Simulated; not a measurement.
## RbPO3 (Pnma): the host for defect calculations

Aim: the runs on the perfect crystal RbPO3 (Pnma) that a defect calculation needs first.

Method: plane-wave PAW DFT, PBEsol; relaxation of the host's cell and atoms, in the first sound run; inputs show where later runs differ.

## 1. The structure

The structure is orthorhombic, space group Pnma (No. 62). The conventional cell has a = 4.518 Å, b = 6.098 Å, c = 12.758 Å, α = 90.00°, β = 90.00°, γ = 90.00°. Rb has 8 O at 2.86 to 3.43 Å and 1 P at 3.48 Å nearest. P has 4 O at 1.48 to 1.61 Å nearest. O has 3 P at 1.61 to 3.01 Å and 2 Rb at 3.43 Å nearest. Nearest to O lie 1 P at 1.48 Å and 3 Rb at 2.86 to 3.04 Å. Farther neighbours and most contacts between anions are not listed.

## 2. Host cell relaxation

Cell and atoms are relaxed together, until forces and stress fall under their thresholds.

The input, cell/input.yaml:

```yaml
crystal:
  lattice:
    - [4.5177697, 0.0, 0.0]
    - [0.0, 6.0976095, 0.0]
    - [0.0, 0.0, 12.7584723]
  atoms:
    - { symbol: Rb, position: [0.22802394, 0.75, 0.5954213] }
    - { symbol: Rb, position: [0.72802394, 0.75, 0.9045787] }
    - { symbol: Rb, position: [0.77197606, 0.25, 0.4045787] }
    - { symbol: Rb, position: [0.27197606, 0.25, 0.0954213] }
    - { symbol: P, position: [0.67751862, 0.25, 0.67505626] }
    - { symbol: P, position: [0.17751862, 0.25, 0.82494374] }
    - { symbol: P, position: [0.32248138, 0.75, 0.32494374] }
    - { symbol: P, position: [0.82248138, 0.75, 0.17505626] }
    - { symbol: O, position: [0.33550812, 0.25, 0.71185881] }
    - { symbol: O, position: [0.83550812, 0.25, 0.78814119] }
    - { symbol: O, position: [0.66449188, 0.75, 0.28814119] }
    - { symbol: O, position: [0.16449188, 0.75, 0.21185881] }
    - { symbol: O, position: [0.26533528, 0.53977571, 0.37998234] }
    - { symbol: O, position: [0.76533528, 0.96022429, 0.12001766] }
    - { symbol: O, position: [0.73466472, 0.03977571, 0.62001766] }
    - { symbol: O, position: [0.23466472, 0.46022429, 0.87998234] }
    - { symbol: O, position: [0.76533528, 0.53977571, 0.12001766] }
    - { symbol: O, position: [0.26533528, 0.96022429, 0.37998234] }
    - { symbol: O, position: [0.23466472, 0.03977571, 0.87998234] }
    - { symbol: O, position: [0.73466472, 0.46022429, 0.62001766] }
basis:
  ecutwfc: 420
  xc_grid: 2
hamiltonian:
  xc: pbesol
kpoints:
  mp_grid: { grid: [6, 5, 3] }
scf:
  occupations: { method: fixed }
  max_iter: 100
relax:
  f_tol: 0.005
  max_steps: 60
  cell: {}
output:
  forces: true
  stress: true
checkpoint:
  write: "../cell.run"
  compress: false
  write_wavefunctions: false
  write_every: 100000
```

Launch:

```sh
$ dft run input.yaml --threads 2 --pin off --max-ram 3768MiB --backend cpu --events-out ev --progress --plain --runs-dir out
```

Numbers of over 12 decimals in the logs are rounded to 6 here.

Output:

```text
[... repeated set-up lines and file paths are left out, and long positions are rounded to six places ...]
Engine: dft, aarch64-unknown-linux-gnu
Pseudopotentials: kind: paw
Pseudopotential: Rb, paw, valence charge 9, recommended cutoff 420 eV (normal), Rb.paw
Pseudopotential: P, paw, valence charge 5, recommended cutoff 420 eV (normal), P.paw
Pseudopotential: O, paw, valence charge 6, recommended cutoff 420 eV (normal), O.paw
Functional definition: PBEsol
  exchange = pbesol_x
  correlation = pbesol_c
Crystal: 20 atoms, lattice volume = 351.465 Å³
Basis set: ecut = 420 eV, 6877 PW (Γ), exchange–correlation on 64×90×180 points (8 copies of the dense FFT grid, shifted against one another)
Bands: 84, of which v1, the nominal top of the filled ones, is band 64 counted from 1 (63 counted from 0)
Symmetry: 8 space group operations
Space group: Pnma (ITA 62), of the structure as read, at distance tolerance 7.1e-5 Å
k-points: 24 of 90
Non-local potential: Rb, projectors of the file, l = 0: 3, l = 1: 2, l = 2: 2
Non-local potential: P, projectors of the file, l = 0: 2, l = 1: 2, l = 2: 2
Non-local potential: O, projectors of the file, l = 0: 2, l = 1: 2, l = 2: 1
PAW form: soft (Blöchl's): semilocal exchange-correlation on the pseudo side does not see the compensation charge
PAW frozen core: Rb, regenerated for the run's functional, and the local potential with it (the file was generated under x = pbe(κ = 0.804, μ = 0.219515), c = pbe(β = 0.066725))
PAW frozen core: P, regenerated for the run's functional, and the local potential with it (the file was generated under x = pbe(κ = 0.804, μ = 0.219515), c = pbe(β = 0.066725))
PAW frozen core: O, regenerated for the run's functional, and the local potential with it (the file was generated under x = pbe(κ = 0.804, μ = 0.219515), c = pbe(β = 0.066725))
PAW one-centre angular grid: Rb, 110 points (default); XC on 64 Gauss nodes
PAW one-centre angular grid: P, 110 points (default); XC on 64 Gauss nodes
PAW one-centre angular grid: O, 110 points (default); XC on 64 Gauss nodes
Initial density: superposition of atomic densities (neutral atoms: chi_scale 0, normalization atom), corrected by the library's trained network
Initial wavefunctions: pseudopotential atomic-orbital guess
Functional: x = pbesol(κ = 0.804, μ = 0.123457), c = pbesol(β = 0.046)
SCF iter   1: F=—  HF=-22573.847634 eV  |F-HF|=—  |Δ(HF+E_count)|=         —  Δρ=8.49e-3  dr2=1.84e-1  ethr=1.77e-3  ⟨swp⟩=6.2  Hψ=7760  notcnv=0  defer=413
preconditioner: auto → Resta (q_TF=auto, 2.306 Å⁻¹)  ε∞=2.8  [insulator: Δε(μ)=4.849 eV  Ē_g=16.720 eV  n_scr=78 (ndim 8)  ℏωp=22.4 eV  f_vac=0.165  ε∞_Penn≈2.8]
SCF iter   2: F=—  HF=-22573.801298 eV  |F-HF|=—  |Δ(HF+E_count)|=   4.63e-2  Δρ=1.63e-3  dr2=5.66e-3  ethr=1.44e-4  ⟨swp⟩=3.2  Hψ=3569  notcnv=0  defer=430
SCF iter   3: F=—  HF=-22573.802166 eV  |F-HF|=—  |Δ(HF+E_count)|=   8.68e-4  Δρ=6.81e-4  dr2=1.08e-3  ethr=4.42e-6  ⟨swp⟩=3.0  Hψ=3074  notcnv=0  defer=288
automatic band count: iteration 3 solves 78 bands in place of 84: the levels show a gap, and the empty bands left out lie too high to hold charge; the band table lists the bands solved (type scf.n_extra_bands for more)
SCF iter   4: F=—  HF=-22573.803157 eV  |F-HF|=—  |Δ(HF+E_count)|=   9.91e-4  Δρ=3.39e-4  dr2=2.87e-4  ethr=8.46e-7  ⟨swp⟩=2.3  Hψ=2942  notcnv=0  defer=288
SCF iter   5: F=—  HF=-22573.803359 eV  |F-HF|=—  |Δ(HF+E_count)|=   2.02e-4  Δρ=6.27e-5  dr2=1.17e-5  ethr=2.24e-7  ⟨swp⟩=2.3  Hψ=3214  notcnv=0  defer=288
SCF iter   6: F=—  HF=-22573.803460 eV  |F-HF|=—  |Δ(HF+E_count)|=   1.01e-4  Δρ=1.56e-5  dr2=8.84e-7  ethr=9.14e-9  ⟨swp⟩=2.0  Hψ=3031  notcnv=0  defer=288
SCF iter   7: F=-22573.803462 eV  HF=-22573.803462 eV  |F-HF|=7.00e-8  |Δ(HF+E_count)|=   1.73e-6  Δρ=3.15e-6  dr2=3.48e-8  ethr=7.81e-11  ⟨swp⟩=5.1  Hψ=7610  notcnv=0
SCF 1 converged in 7 iterations: F = -22573.803462 eV  dr2 = 3.48e-8
  greatest PAW one-centre occupation: 0.973 electrons in one spin orbital (limit 2), on the Rb atom at site 3 (counted from 0), in its partial waves of l = 0
relax step   1: F+E_penalty+E_count = -22573.80346164 eV  Δ(F+E_penalty+E_count) = +0.000e0 eV  max|allowed force component| = 6.153e-1 eV/Å  Δτ_max = 0.0000 Å  P = +2.041 GPa  Ω = 351.465 Å³  (7 SCF iters, dr2 threshold 1.00e-7 eV, accepted)
[... the SCF cycles and remarks between the steps are left out from here to the last step ...]
relax step   2: F+E_penalty+E_count = -22573.83897590 eV  Δ(F+E_penalty+E_count) = -3.551e-2 eV  max|allowed force component| = 3.015e-1 eV/Å  Δτ_max = 0.0642 Å  P = +1.205 GPa  Ω = 352.414 Å³  energy of the carried Pulay correction = -2.588e-3 eV  (7 SCF iters, dr2 threshold 2.00e-6 eV, accepted)
relax step   3: F+E_penalty+E_count = -22573.85474339 eV  Δ(F+E_penalty+E_count) = -1.577e-2 eV  max|allowed force component| = 8.892e-2 eV/Å  Δτ_max = 0.0228 Å  P = +0.101 GPa  Ω = 354.212 Å³  energy of the carried Pulay correction = -7.474e-3 eV  (6 SCF iters, dr2 threshold 2.00e-6 eV, accepted)
relax step   4: F+E_penalty+E_count = -22573.85676416 eV  Δ(F+E_penalty+E_count) = -2.021e-3 eV  max|allowed force component| = 7.431e-2 eV/Å  Δτ_max = 0.0060 Å  P = -0.025 GPa  Ω = 354.039 Å³  energy of the carried Pulay correction = -7.004e-3 eV  (5 SCF iters, dr2 threshold 4.94e-7 eV, accepted)
relax step   5: F+E_penalty+E_count = -22573.85897955 eV  Δ(F+E_penalty+E_count) = -2.215e-3 eV  max|allowed force component| = 3.108e-2 eV/Å  Δτ_max = 0.0099 Å  P = -0.004 GPa  Ω = 353.780 Å³  energy of the carried Pulay correction = -6.301e-3 eV  (5 SCF iters, dr2 threshold 3.45e-7 eV, accepted)
relax step   6: F+E_penalty+E_count = -22573.85981164 eV  Δ(F+E_penalty+E_count) = -8.321e-4 eV  max|allowed force component| = 1.168e-2 eV/Å  Δτ_max = 0.0041 Å  P = -0.001 GPa  Ω = 353.538 Å³  energy of the carried Pulay correction = -5.645e-3 eV  (6 SCF iters, dr2 threshold 6.04e-8 eV, accepted)
relax step   7: F+E_penalty+E_count = -22573.85985858 eV  Δ(F+E_penalty+E_count) = -4.693e-5 eV  max|allowed force component| = 3.893e-3 eV/Å  Δτ_max = 0.0003 Å  P = -0.002 GPa  Ω = 353.529 Å³  energy of the carried Pulay correction = -5.619e-3 eV  (5 SCF iters, dr2 threshold 8.52e-9 eV, accepted)
relax step   8: F+E_penalty+E_count = -22573.86628554 eV  Δ(F+E_penalty+E_count) = -6.427e-3 eV  max|allowed force component| = 3.706e-3 eV/Å  Δτ_max = 0.0000 Å  P = +0.032 GPa  Ω = 353.529 Å³  stress off target by 6.17e-2 GPa  SCF on the basis re-selected at this cell (its energy is not comparable with the rows above)  (6 SCF iters)
relax step   9: F+E_penalty+E_count = -22573.86549804 eV  Δ(F+E_penalty+E_count) = +7.875e-4 eV  max|allowed force component| = 9.160e-3 eV/Å  Δτ_max = 0.0011 Å  P = +0.013 GPa  Ω = 353.841 Å³  energy of the carried Pulay correction = -8.535e-4 eV  (5 SCF iters, dr2 threshold 9.51e-9 eV, accepted)
relax step  10: F+E_penalty+E_count = -22573.86435355 eV  Δ(F+E_penalty+E_count) = +1.144e-3 eV  max|allowed force component| = 5.819e-3 eV/Å  Δτ_max = 0.0064 Å  P = -0.020 GPa  Ω = 354.268 Å³  energy of the carried Pulay correction = -2.043e-3 eV  (7 SCF iters, dr2 threshold 5.24e-9 eV, accepted)
relax step  11: F+E_penalty+E_count = -22573.86480594 eV  Δ(F+E_penalty+E_count) = -4.524e-4 eV  max|allowed force component| = 3.255e-3 eV/Å  Δτ_max = 0.0029 Å  P = +0.011 GPa  Ω = 354.117 Å³  energy of the carried Pulay correction = -1.624e-3 eV  (7 SCF iters, dr2 threshold 2.12e-9 eV, accepted)
iter 1 solved again at ethr=7.33e-8 eV; its pass at ethr=3.10e-3 eV (dr2=9.38e-5 eV) is discarded
SCF iter   1: F=—  HF=-22573.865979 eV  |F-HF|=—  |Δ(HF+E_count)|=         —  Δρ=3.85e-5  dr2=1.94e-7  ethr=7.33e-8  ⟨swp⟩=4.8  Hψ=13965  notcnv=0  defer=432
SCF iter   2: F=—  HF=-22573.866235 eV  |F-HF|=—  |Δ(HF+E_count)|=   2.57e-4  Δρ=1.93e-5  dr2=5.25e-8  ethr=1.51e-10  ⟨swp⟩=3.1  Hψ=3902  notcnv=0  defer=432
SCF iter   3: F=—  HF=-22573.866285 eV  |F-HF|=—  |Δ(HF+E_count)|=   5.01e-5  Δρ=5.15e-6  dr2=9.95e-9  ethr=4.10e-11  ⟨swp⟩=2.0  Hψ=2945  notcnv=0  defer=432
SCF iter   4: F=—  HF=-22573.866289 eV  |F-HF|=—  |Δ(HF+E_count)|=   3.35e-6  Δρ=3.74e-7  dr2=2.62e-10  ethr=7.77e-12  ⟨swp⟩=2.0  Hψ=3032  notcnv=0  defer=432
SCF iter   5: F=-22573.866289 eV  HF=-22573.866289 eV  |F-HF|=1.38e-10  |Δ(HF+E_count)|=   2.23e-9  Δρ=1.31e-7  dr2=4.60e-11  ethr=1.00e-12  ⟨swp⟩=5.0  Hψ=7113  notcnv=0
SCF 12 converged in 5 iterations: F = -22573.866289 eV  dr2 = 4.60e-11
relax step  12: F+E_penalty+E_count = -22573.86628875 eV  Δ(F+E_penalty+E_count) = -1.483e-3 eV  max|allowed force component| = 3.308e-3 eV/Å  Δτ_max = 0.0000 Å  P = +0.015 GPa  Ω = 354.117 Å³  stress off target by 1.94e-2 GPa  SCF on the basis re-selected at this cell (its energy is not comparable with the rows above)  (5 SCF iters)
basis re-selected at this cell: Δ(F+E_penalty+E_count) = -1.483e-3 eV, ΔP = +0.003 GPa vs the last step (what re-selecting the basis moved, of the pressure what is left beyond the Pulay correction that the steps carried, after the strain that the cell walked [...]
SCF converged after 5 iterations
Free energy (F): -22573.866289 eV
Harris-Foulkes:  -22573.866289 eV  (|F-HF|=1.38e-10)
Internal energy: -22573.866289 eV  (E = F + TS)
E sigma→0 (E₀):  -22573.866289 eV
Fermi energy:    2.516364 eV
--- Per-component energies (eV) ---
  E_band       = -731.551751
  E_kinetic    = 3211.056024
  E_local      = -8957.292678  (includes V_loc(G=0)·N_el)
  E_nonlocal   = 1402.049396
  E_hartree    = 3078.068170
  E_xc         = -1648.606162
  E_vxc        = -1926.478434  (∫ρ·V_xc dr)
  E_paw        = -14325.839864  (= ΣΔE_a)
  E_vpaw       = -617.052305  (= ΣTr[D̂ρ^β])
  E_aug_tail   = 0.029760  (compensation charges beyond the density's cutoff)
  E_ewald      = -5334.433458
  E_core_change = 1.102522  (= ΣΔE_core)
  E_smearing   = -0.000000  (= −TS)
  E_closure    = -0.000000  (closes the sum)
  Σ components = -22573.866289   (vs F -22573.866289, Δ=0.00e0)
--- Forces (eV/Å), atoms counted from 1 ---
  atom   1  Rb    -0.00023572    -0.00000000    -0.00017567
  atom   2  Rb    -0.00023572    -0.00000000     0.00017567
  atom   3  Rb     0.00023572     0.00000000     0.00017567
  atom   4  Rb     0.00023572     0.00000000    -0.00017567
  atom   5  P      0.00008728     0.00000000    -0.00064277
  atom   6  P      0.00008728     0.00000000     0.00064277
  atom   7  P     -0.00008728     0.00000000     0.00064277
  atom   8  P     -0.00008728    -0.00000000    -0.00064277
  atom   9  O     -0.00108911    -0.00000000    -0.00116242
  atom  10  O     -0.00108911    -0.00000000     0.00116242
  atom  11  O      0.00108911     0.00000000     0.00116242
  atom  12  O      0.00108911     0.00000000    -0.00116242
  atom  13  O     -0.00059758    -0.00330813     0.00139071
  atom  14  O     -0.00059758     0.00330813    -0.00139071
  atom  15  O      0.00059758    -0.00330813    -0.00139071
  atom  16  O      0.00059758     0.00330813     0.00139071
  atom  17  O     -0.00059758    -0.00330813    -0.00139071
  atom  18  O     -0.00059758     0.00330813     0.00139071
  atom  19  O      0.00059758    -0.00330813     0.00139071
  atom  20  O      0.00059758     0.00330813    -0.00139071
  max |Σ_I F_I| component: 1.30e-18 eV/Å
--- Stress (GPa, compression-positive) ---
        0.009384      -0.000000      -0.000000
       -0.000000       0.015634       0.000000
       -0.000000       0.000000       0.019439
  P = ⅓ Tr σ = 0.0148 GPa (0.148 kbar)
--- Relaxed structure (10 steps of the walk, 10 accepted, 2 SCFs on fresh bases) ---
  F+E_penalty+E_count = -22573.86628875 eV   max|allowed force component| = 3.308e-3 eV/Å   (the final SCF, on the basis selected at the relaxed cell)
  cell:  # Å, volume = 354.1172 Å³
    - [4.517395, 0, 0]
    - [0, 6.087409, 0]
    - [0, 0, 12.877350]
  atoms:
    - { symbol: Rb, position: [0.226580, 0.750000, 0.592320] }
    - { symbol: Rb, position: [0.726580, 0.750000, 0.907680] }
    - { symbol: Rb, position: [0.773420, 0.250000, 0.407680] }
    - { symbol: Rb, position: [0.273420, 0.250000, 0.092320] }
    - { symbol: P, position: [0.675879, 0.250000, 0.675012] }
    - { symbol: P, position: [0.175879, 0.250000, 0.824988] }
    - { symbol: P, position: [0.324121, 0.750000, 0.324988] }
    - { symbol: P, position: [0.824121, 0.750000, 0.175012] }
    - { symbol: O, position: [0.330232, 0.250000, 0.711227] }
    - { symbol: O, position: [0.830232, 0.250000, 0.788773] }
    - { symbol: O, position: [0.669768, 0.750000, 0.288773] }
    - { symbol: O, position: [0.169768, 0.750000, 0.211227] }
    - { symbol: O, position: [0.267043, 0.538006, 0.380262] }
    - { symbol: O, position: [0.767043, 0.961994, 0.119738] }
    - { symbol: O, position: [0.732957, 0.038006, 0.619738] }
    - { symbol: O, position: [0.232957, 0.461994, 0.880262] }
    - { symbol: O, position: [0.767043, 0.538006, 0.119738] }
    - { symbol: O, position: [0.267043, 0.961994, 0.380262] }
    - { symbol: O, position: [0.232957, 0.038006, 0.880262] }
    - { symbol: O, position: [0.732957, 0.461994, 0.619738] }
```

Elapsed: 3.2 min, on 2 threads of Arm Neoverse V2, shared host; peak memory 0.96 GiB; 6.3 min of CPU time.

Step by step:

```tsv
step	energy less that of the first step (eV)	largest force component (eV/Å)	pressure (GPa)	volume (Å³)
1	0.0000	0.6153	2.04	351.47
2	-0.0355	0.3015	1.21	352.41
3	-0.0513	0.0889	0.10	354.21
4	-0.0533	0.0743	-0.03	354.04
5	-0.0555	0.0311	0.00	353.78
6	-0.0563	0.0117	0.00	353.54
7	-0.0564	0.0039	0.00	353.53
8	-0.0628	0.0037	0.03	353.53
9	-0.0620	0.0092	0.01	353.84
10	-0.0609	0.0058	-0.02	354.27
11	-0.0613	0.0033	0.01	354.12
12*	-0.0628	0.0033	0.01	354.12
```

Relaxation steps marked * repeat the geometry before them on a plane-wave basis chosen anew for their cell, so energy and pressure can jump there. The log counts 2 steps on a newly chosen plane-wave basis, not all of them marked here; energy and pressure can jump at such steps.

The run keeps the 8 symmetry operations that it works with, so distortions that break them were not tested.

```tsv
conventional cell, symmetrised	before	after	change
a (Å)	4.518	4.517	-0.0 %
b (Å)	6.098	6.087	-0.2 %
c (Å)	12.758	12.877	+0.9 %
volume (Å³/atom)	17.57	17.71	+0.8 %
```

The atoms that moved most (Å, as changes of fractional coordinates times the final cell):

```tsv
atom	dx	dy	dz	length
Rb3	0.007	0.000	0.040	0.040
Rb1	-0.007	0.000	-0.040	0.040
Rb4	0.007	0.000	-0.040	0.040
Rb2	-0.007	0.000	0.040	0.040
O12	0.024	0.000	-0.008	0.025
O11	0.024	0.000	0.008	0.025
O10	-0.024	0.000	0.008	0.025
O9	-0.024	0.000	-0.008	0.025
```

This step gave:

```
pressure : 0.01482 GPa
```

The relaxation ends with a largest force component of 0.0033 eV/Å and a pressure of 0.01 GPa.

(Continued in part 2 of 2.)

[Logs are printed without paths, hosts, clocks, repeated set-up lines and the standing remarks that a program may print on its own settings, such as how far it seeks lower states.]

[Hosts, paths, dates, database ids (printed as entryN), source tags and the programs' standing remarks are cut or masked in the printed files.]

[Runs of the host that timed out are not shown.]

[For some hosts the program warned that the k-mesh of the response run may be too coarse for force constants and the static dielectric constant; such warnings are not always shown.]
